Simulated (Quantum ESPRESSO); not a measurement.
# Magnetic state of SrCu2As2 from several starts, part 2 of 2

Aim: find out which collinear order of SrCu2As2 costs least.

Quantum ESPRESSO 7.5; PBEsol; plane waves with GBRV 1.5 PBEsol potentials, no spin-orbit coupling.

So far: The structure; Run 1, typed as ferro ++.

## 3. Run 2, typed as antiferro q=(1/2,1/2,1/2) +−+−

The cell is doubled to 10 atoms to hold this order. The wavevector q is in fractions of the reciprocal vectors of the crystal's primitive cell, as the cells of these inputs are built from it; moments change sign between cells as cos(2π q·R).

pw.in reads:

```
&CONTROL
  calculation = 'scf'
  prefix = 'pwscf'
  outdir = './tmp'
  pseudo_dir = './pseudo'
  disk_io = 'nowf'
/
&SYSTEM
  ibrav = 0
  celldm(1) = 8
  nat = 10
  ntyp = 4
  ecutwfc = 40
  ecutrho = 280
  nbnd = 73
  occupations = 'smearing'
  smearing = 'fd'
  degauss = 0.00734986
  nspin = 2
  starting_magnetization(1) = 0
  starting_magnetization(2) = 0.0263
  starting_magnetization(3) = -0.0263
  starting_magnetization(4) = 0
/
&ELECTRONS
  conv_thr = 2d-08
  electron_maxstep = 150
  mixing_beta = 0.3
/
ATOMIC_SPECIES
Sr     87.6200 sr_pbesol_v1.uspp.F.UPF
Cu1    63.5460 cu_pbesol_v1.2.uspp.F.UPF
Cu2    63.5460 cu_pbesol_v1.2.uspp.F.UPF
As     74.9216 as_pbesol_v1.uspp.F.UPF
CELL_PARAMETERS alat
  -0.9886910320783    0.9886910320783    2.5562940354455
   0.0000000000000    0.0000000000000    2.5562940354455
   0.0000000000000    0.9886910320783    0.0000000000000
ATOMIC_POSITIONS crystal
Sr      0.0000000000    0.0000000000    0.0000000000
Sr      0.5000000000    0.0000000000    0.0000000000
Cu1     0.5000000000    0.7500000000    0.5000000000
Cu2     0.0000000000    0.7500000000    0.5000000000
Cu1     0.0000000000    0.2500000000    0.5000000000
Cu2     0.5000000000    0.2500000000    0.5000000000
As      0.0000000000    0.6297314300    0.0000000000
As      0.5000000000    0.6297314300    0.0000000000
As      0.0000000000    0.3702685700    0.0000000000
As      0.5000000000    0.3702685700    0.0000000000
K_POINTS automatic
4 8 8 0 0 0
```

Launch:

```console
> OMP_NUM_THREADS=1 mpirun -n 4 pw.x -nk 4 -in pw.in > pw.out
```

Log:

```text
[banner, memory and clock lines left out]
Program PWSCF v.7.5 starts

     Message from routine setup:
     using ibrav=0 with symmetry is DISCOURAGED, use correct ibrav instead

     bravais-lattice index     =            0
     lattice parameter (alat)  =       8.0000  a.u.
     unit-cell volume          =    1279.3871 (a.u.)^3
     number of atoms/cell      =           10
     number of atomic types    =            4
     number of electrons       =       116.00
     number of Kohn-Sham states=           73
     kinetic-energy cutoff     =      40.0000  Ry
     charge density cutoff     =     280.0000  Ry
     scf convergence threshold =      2.0E-08
     mixing beta               =       0.3000
     number of iterations used =            8  plain     mixing
     Exchange-correlation= SLA  PW   PSX  PSC
                           (   1   4  10   8   0   0   0)

     celldm(1)=   8.000000  celldm(2)=   0.000000  celldm(3)=   0.000000
     celldm(4)=   0.000000  celldm(5)=   0.000000  celldm(6)=   0.000000

     crystal axes: (cart. coord. in units of alat)
               a(1) = (  -0.988691   0.988691   2.556294 )
               a(2) = (   0.000000   0.000000   2.556294 )
               a(3) = (   0.000000   0.988691   0.000000 )

     reciprocal axes: (cart. coord. in units 2 pi/alat)
               b(1) = ( -1.011438  0.000000  0.000000 )
               b(2) = (  1.011438 -0.000000  0.391191 )
               b(3) = (  1.011438  1.011438 -0.000000 )

     PseudoPot. # 1 for Sr read from file:
     sr_pbesol_v1.uspp.F.UPF
     Pseudo is Ultrasoft + core correction, Zval = 10.0

     PseudoPot. # 2 for Cu read from file:
     cu_pbesol_v1.2.uspp.F.UPF
     Pseudo is Ultrasoft + core correction, Zval = 19.0

     PseudoPot. # 3 for Cu read from file:
     cu_pbesol_v1.2.uspp.F.UPF
     Pseudo is Ultrasoft + core correction, Zval = 19.0

     PseudoPot. # 4 for As read from file:
     as_pbesol_v1.uspp.F.UPF
     Pseudo is Ultrasoft + core correction, Zval =  5.0

     atomic species   valence    mass     pseudopotential
     Sr               10.00    87.62000     Sr( 1.00)
     Cu1              19.00    63.54600     Cu( 1.00)
     Cu2              19.00    63.54600     Cu( 1.00)
     As                5.00    74.92160     As( 1.00)

     Starting magnetic structure
     atomic species   magnetization
     Sr              0.000
     Cu1             0.026
     Cu2            -0.026
     As              0.000

     16 Sym. Ops., with inversion, found ( 8 have fractional translation)

   Cartesian axes

     site n.     atom                  positions (alat units)
         1        Sr     tau(   1) = (   0.0000000   0.0000000   0.0000000  )
         2        Sr     tau(   2) = (  -0.4943455   0.4943455   1.2781470  )
         3        Cu1    tau(   3) = (  -0.4943455   0.9886910   3.1953675  )
         4        Cu2    tau(   4) = (   0.0000000   0.4943455   1.9172205  )
         5        Cu1    tau(   5) = (   0.0000000   0.4943455   0.6390735  )
         6        Cu2    tau(   6) = (  -0.4943455   0.9886910   1.9172205  )
         7        As     tau(   7) = (   0.0000000   0.0000000   1.6097787  )
         8        As     tau(   8) = (  -0.4943455   0.4943455   2.8879257  )
         9        As     tau(   9) = (   0.0000000   0.0000000   0.9465153  )
        10        As     tau(  10) = (  -0.4943455   0.4943455   2.2246624  )

     number of k points=    39  Fermi-Dirac smearing, width (Ry)=  0.0073
                       cart. coord. in units 2pi/alat
        k(    1) = (   0.0000000   0.0000000   0.0000000), wk =   0.0039062
        k(    2) = (   0.1264298   0.1264298   0.0000000), wk =   0.0156250
        k(    3) = (   0.2528596   0.2528596   0.0000000), wk =   0.0156250
        k(    4) = (   0.3792894   0.3792894   0.0000000), wk =   0.0156250
        k(    5) = (  -0.5057192  -0.5057192   0.0000000), wk =   0.0039062
        [... 34 further k-points ...]

     Dense  grid:   101161 G-vectors     FFT dimensions: ( 128, 120,  45)

     Smooth grid:    43707 G-vectors     FFT dimensions: (  96,  90,  32)

     Generating pointlists ...
     new r_m :   0.3192 (alat units)  2.5535 (a.u.) for type    1
     new r_m :   0.2401 (alat units)  1.9211 (a.u.) for type    2
     new r_m :   0.2401 (alat units)  1.9211 (a.u.) for type    3
     new r_m :   0.2401 (alat units)  1.9211 (a.u.) for type    4

     Initial potential from superposition of free atoms

     starting charge     111.9375, renormalised to     116.0000

     negative rho (up, down):  6.654E-02 6.654E-02
     Starting wfcs are   94 randomized atomic wfcs

     Self-consistent Calculation

     iteration #  1     ecut=    40.00 Ry     beta= 0.30
     Davidson diagonalization with overlap
     ethr =  1.00E-02,  avg # of iterations =  3.4

     negative rho (up, down):  6.538E-02 6.538E-02

     total energy              =   -1913.32199718 Ry
     estimated scf accuracy    <       4.61064812 Ry

     total magnetization       =    -0.00 Bohr mag/cell
     absolute magnetization    =     0.82 Bohr mag/cell

     iteration #  2     ecut=    40.00 Ry     beta= 0.30
     Davidson diagonalization with overlap
     ethr =  3.97E-03,  avg # of iterations =  3.0

     negative rho (up, down):  6.511E-02 6.512E-02

     total energy              =   -1914.34513025 Ry
     estimated scf accuracy    <       1.81208906 Ry

     total magnetization       =     0.00 Bohr mag/cell
     absolute magnetization    =     0.20 Bohr mag/cell

     [... further iterations left out ...]

     iteration # 16     ecut=    40.00 Ry     beta= 0.30
     Davidson diagonalization with overlap
     ethr =  2.45E-11,  avg # of iterations =  5.0

     negative rho (up, down):  6.619E-02 6.619E-02

     total energy              =   -1914.47883442 Ry
     estimated scf accuracy    <       0.00000003 Ry

     total magnetization       =    -0.00 Bohr mag/cell
     absolute magnetization    =     0.00 Bohr mag/cell

     iteration # 17     ecut=    40.00 Ry     beta= 0.30
     Davidson diagonalization with overlap
     ethr =  2.45E-11,  avg # of iterations =  1.1

     negative rho (up, down):  6.619E-02 6.619E-02

     Magnetic moment per site  (integrated on atomic sphere of radius R)
     atom   1 (R=0.319)  charge=  8.2842  magn=  0.0000
     atom   2 (R=0.319)  charge=  8.2842  magn=  0.0000
     atom   3 (R=0.240)  charge= 17.5998  magn=  0.0000
     atom   4 (R=0.240)  charge= 17.5998  magn= -0.0000
     atom   5 (R=0.240)  charge= 17.5998  magn=  0.0000
     atom   6 (R=0.240)  charge= 17.5998  magn= -0.0000
     atom   7 (R=0.240)  charge=  2.7220  magn= -0.0000
     atom   8 (R=0.240)  charge=  2.7221  magn=  0.0000
     atom   9 (R=0.240)  charge=  2.7221  magn=  0.0000
     atom  10 (R=0.240)  charge=  2.7220  magn= -0.0000

     End of self-consistent calculation

     [... lines left out ...]
     the Fermi energy is    10.6494 ev

!    total energy              =   -1914.47883441 Ry
     estimated scf accuracy    <       0.00000001 Ry
     smearing contrib. (-TS)   =      -0.00920926 Ry
     internal energy E=F+TS    =   -1914.46962515 Ry

     The total energy is F=E-TS. E is the sum of the following terms:
     one-electron contribution =   -1637.42616750 Ry
     hartree contribution      =     868.19664326 Ry
     xc contribution           =    -315.30739330 Ry
     ewald contribution        =    -829.93270761 Ry

     total magnetization       =    -0.00 Bohr mag/cell
     absolute magnetization    =     0.00 Bohr mag/cell

     convergence has been achieved in  17 iterations
```

Wall time 10 min (4 MPI ranks of Intel Xeon Platinum 8259CL at 2.50GHz (Skylake/Cascade Lake), shared host); peak memory 1.8 GiB.

The spin moment in the atom's sphere vanishes on all atoms.

This step gave:

```
smearing term TS       : 0.1253 eV
magnetization          : 0 μB
absolute magnetization : 0 μB
final state            : non-magnetic
```

Valence density in the bc plane at fractional x = 0.000, with atoms of Sr and Cu and As within 0.2 Å of it. It is the smooth field of the valence electrons, not physical close to the nuclei.

Values in e/Å³, 6 rows by 16 columns, each cell a mean:
```
 2  1  0  0  0  0  1  0  0  0  1  0  0  0  0  2
 0  0  0  0  1  0  0  0  0  0  0  0  0  0  0  0
 0  0  0 11 21  1  0  0  0  0  0 11 21  1  0  0
 0  0  0  8 15  1  0  0  0  0  0  8 15  1  0  0
 1  0  0  0  0  0  0  0  0  0  0  0  0  0  0  1
 2  1  0  0  0  1  1  0  0  0  1  0  0  0  0  2
```
Columns run along b (10.8 Å), rows up along c (4.2 Å). Atoms in or near the plane, at fractional coordinates: Sr at (0.00, 0.00), Cu at (0.75, 0.50), Cu at (0.25, 0.50), As at (0.63, 0.00), As at (0.37, 0.00).

## 4. Run 3 (antiferro +−)

pw.in reads:

```
&CONTROL
  calculation = 'scf'
  prefix = 'pwscf'
  outdir = './tmp'
  pseudo_dir = './pseudo'
  disk_io = 'nowf'
/
&SYSTEM
  ibrav = 0
  celldm(1) = 8
  nat = 5
  ntyp = 4
  ecutwfc = 40
  ecutrho = 280
  nbnd = 39
  occupations = 'smearing'
  smearing = 'fd'
  degauss = 0.00734986
  nspin = 2
  starting_magnetization(1) = 0
  starting_magnetization(2) = 0.0263
  starting_magnetization(3) = -0.0263
  starting_magnetization(4) = 0
/
&ELECTRONS
  conv_thr = 1d-08
  electron_maxstep = 150
  mixing_beta = 0.3
/
ATOMIC_SPECIES
Sr     87.6200 sr_pbesol_v1.uspp.F.UPF
Cu1    63.5460 cu_pbesol_v1.2.uspp.F.UPF
Cu2    63.5460 cu_pbesol_v1.2.uspp.F.UPF
As     74.9216 as_pbesol_v1.uspp.F.UPF
CELL_PARAMETERS alat
  -0.4943455160391    0.4943455160391    1.2781470177227
   0.4943455160391   -0.4943455160391    1.2781470177227
   0.4943455160391    0.4943455160391   -1.2781470177227
ATOMIC_POSITIONS crystal
Sr      0.0000000000    0.0000000000    0.0000000000
Cu1     0.2500000000    0.7500000000    0.5000000000
Cu2     0.7500000000    0.2500000000    0.5000000000
As      0.6297314300    0.6297314300    0.0000000000
As      0.3702685700    0.3702685700    0.0000000000
K_POINTS automatic
8 8 8 0 0 0
```

Log:

```text
     [... lines left out ...]
Program PWSCF v.7.5 starts
     [... lines left out ...]
     number of atoms/cell      =            5
     [... lines left out ...]
     number of electrons       =        58.00
     number of Kohn-Sham states=           39
     kinetic-energy cutoff     =      40.0000  Ry
     charge density cutoff     =     280.0000  Ry
     scf convergence threshold =      1.0E-08
     [... lines left out ...]
      8 Sym. Ops. (no inversion) found
     [... lines left out ...]
     number of k points=    59  Fermi-Dirac smearing, width (Ry)=  0.0073
     [... lines left out ...]
     iteration # 15     ecut=    40.00 Ry     beta= 0.30
     [... lines left out ...]
     Magnetic moment per site  (integrated on atomic sphere of radius R)
     atom   1 (R=0.319)  charge=  8.2842  magn= -0.0000
     atom   2 (R=0.240)  charge= 17.5994  magn=  0.0000
     atom   3 (R=0.240)  charge= 17.5994  magn=  0.0000
     atom   4 (R=0.240)  charge=  2.7223  magn=  0.0000
     atom   5 (R=0.240)  charge=  2.7223  magn=  0.0000
     [... lines left out ...]
     the Fermi energy is    10.6495 ev
!    total energy              =    -957.23941717 Ry
     estimated scf accuracy    <          3.8E-09 Ry
     smearing contrib. (-TS)   =      -0.00460478 Ry
     [... lines left out ...]
     total magnetization       =     0.00 Bohr mag/cell
     absolute magnetization    =     0.00 Bohr mag/cell
     convergence has been achieved in  15 iterations
```

The job ended after 2.6 min (4 MPI ranks; peak memory 0.83 GiB; 10 min of CPU time).

The spin moment in the atom's sphere vanishes on all atoms.

Read from the output:

| Item | Value |
| --- | --- |
| smearing term TS | 0.06265 eV |
| magnetization | 0 μB |
| absolute magnetization | 0 μB |
| final state | non-magnetic |

## 5. Run 4 (no spin polarisation)

pw.in reads:

```
&CONTROL
  calculation = 'scf'
  prefix = 'pwscf'
  outdir = './tmp'
  pseudo_dir = './pseudo'
  disk_io = 'nowf'
/
&SYSTEM
  ibrav = 0
  celldm(1) = 8
  nat = 5
  ntyp = 3
  ecutwfc = 40
  ecutrho = 280
  nbnd = 39
  occupations = 'smearing'
  smearing = 'fd'
  degauss = 0.00734986
/
&ELECTRONS
  conv_thr = 1d-08
  electron_maxstep = 150
  mixing_beta = 0.3
/
ATOMIC_SPECIES
Sr     87.6200 sr_pbesol_v1.uspp.F.UPF
Cu     63.5460 cu_pbesol_v1.2.uspp.F.UPF
As     74.9216 as_pbesol_v1.uspp.F.UPF
CELL_PARAMETERS alat
  -0.4943455160391    0.4943455160391    1.2781470177227
   0.4943455160391   -0.4943455160391    1.2781470177227
   0.4943455160391    0.4943455160391   -1.2781470177227
ATOMIC_POSITIONS crystal
Sr      0.0000000000    0.0000000000    0.0000000000
Cu      0.2500000000    0.7500000000    0.5000000000
Cu      0.7500000000    0.2500000000    0.5000000000
As      0.6297314300    0.6297314300    0.0000000000
As      0.3702685700    0.3702685700    0.0000000000
K_POINTS automatic
8 8 8 0 0 0
```

Log:

```text
     [... lines left out ...]
Program PWSCF v.7.5 starts
     [... lines left out ...]
     number of atoms/cell      =            5
     [... lines left out ...]
     number of electrons       =        58.00
     number of Kohn-Sham states=           39
     kinetic-energy cutoff     =      40.0000  Ry
     charge density cutoff     =     280.0000  Ry
     scf convergence threshold =      1.0E-08
     [... lines left out ...]
     16 Sym. Ops., with inversion, found
     [... lines left out ...]
     number of k points=    59  Fermi-Dirac smearing, width (Ry)=  0.0073
     [... lines left out ...]
     iteration # 14     ecut=    40.00 Ry     beta= 0.30
     [... lines left out ...]
     the Fermi energy is    10.6495 ev
!    total energy              =    -957.23942437 Ry
     estimated scf accuracy    <          6.2E-09 Ry
     smearing contrib. (-TS)   =      -0.00460474 Ry
     [... lines left out ...]
     convergence has been achieved in  14 iterations
```

Run time: 72 s. Hardware: 4 MPI ranks; peak memory 0.54 GiB.

This step gave:

* smearing term TS: 0.06265 eV
* final state: non-magnetic (no spin polarisation)

## 6. Energies of the orders

An order is kept where moments of 0.15 μB or more survive with the typed signs; meshes match where a doubled cell samples the same k points as the first cell.

Orders:

| start | final state | typed order kept | energy over the lowest (meV a seeded atom) | largest site moment (μB) | net moment (μB a cell of the first run) | mesh matched | CPU time (s) |
| --- | --- | --- | --- | --- | --- | --- | --- |
| ferro ++ | non-magnetic | no | 0.04896 | 0 | 0 | yes | 633.4 |
| antiferro q=(1/2,1/2,1/2) +-+- | non-magnetic | no | 0.04874 | 0 | 0 | yes | 2440 |
| antiferro +- | non-magnetic | no | 0.04899 | 0 | 0 | yes | 613.4 |
| no spin polarisation | non-magnetic | - | 0 | 0 | 0 | yes | 287.2 |

## 7. What came out

```
lowest state found  : non-magnetic (from ferro ++, antiferro q=(1/2,1/2,1/2) +-+-, antiferro +- and no spin polarisation)
largest site moment : 0 μB
```

The lowest state carries no moment, and no start kept one. Only these 4 starts were compared; other wavevectors, canted and longer-period orders were not. Energies are free energies at an electronic temperature of 1160 K, which lowers moments and differences where the moments are itinerant.

[Logs and program files are shortened in this print: banners, set-up blocks, solver, clock and traceback lines can be left out without a mark of their own.]

[Logs are printed without paths, hosts, clocks, repeated set-up lines and the standing remarks that a program may print on its own settings, such as how far it seeks lower states.]

[Hosts, paths, dates, database ids (printed as entryN), source tags and the programs' standing remarks are cut or masked in the printed files.]

[Where a cell is said to come from a database of computed structures, the database is the Materials Project.]
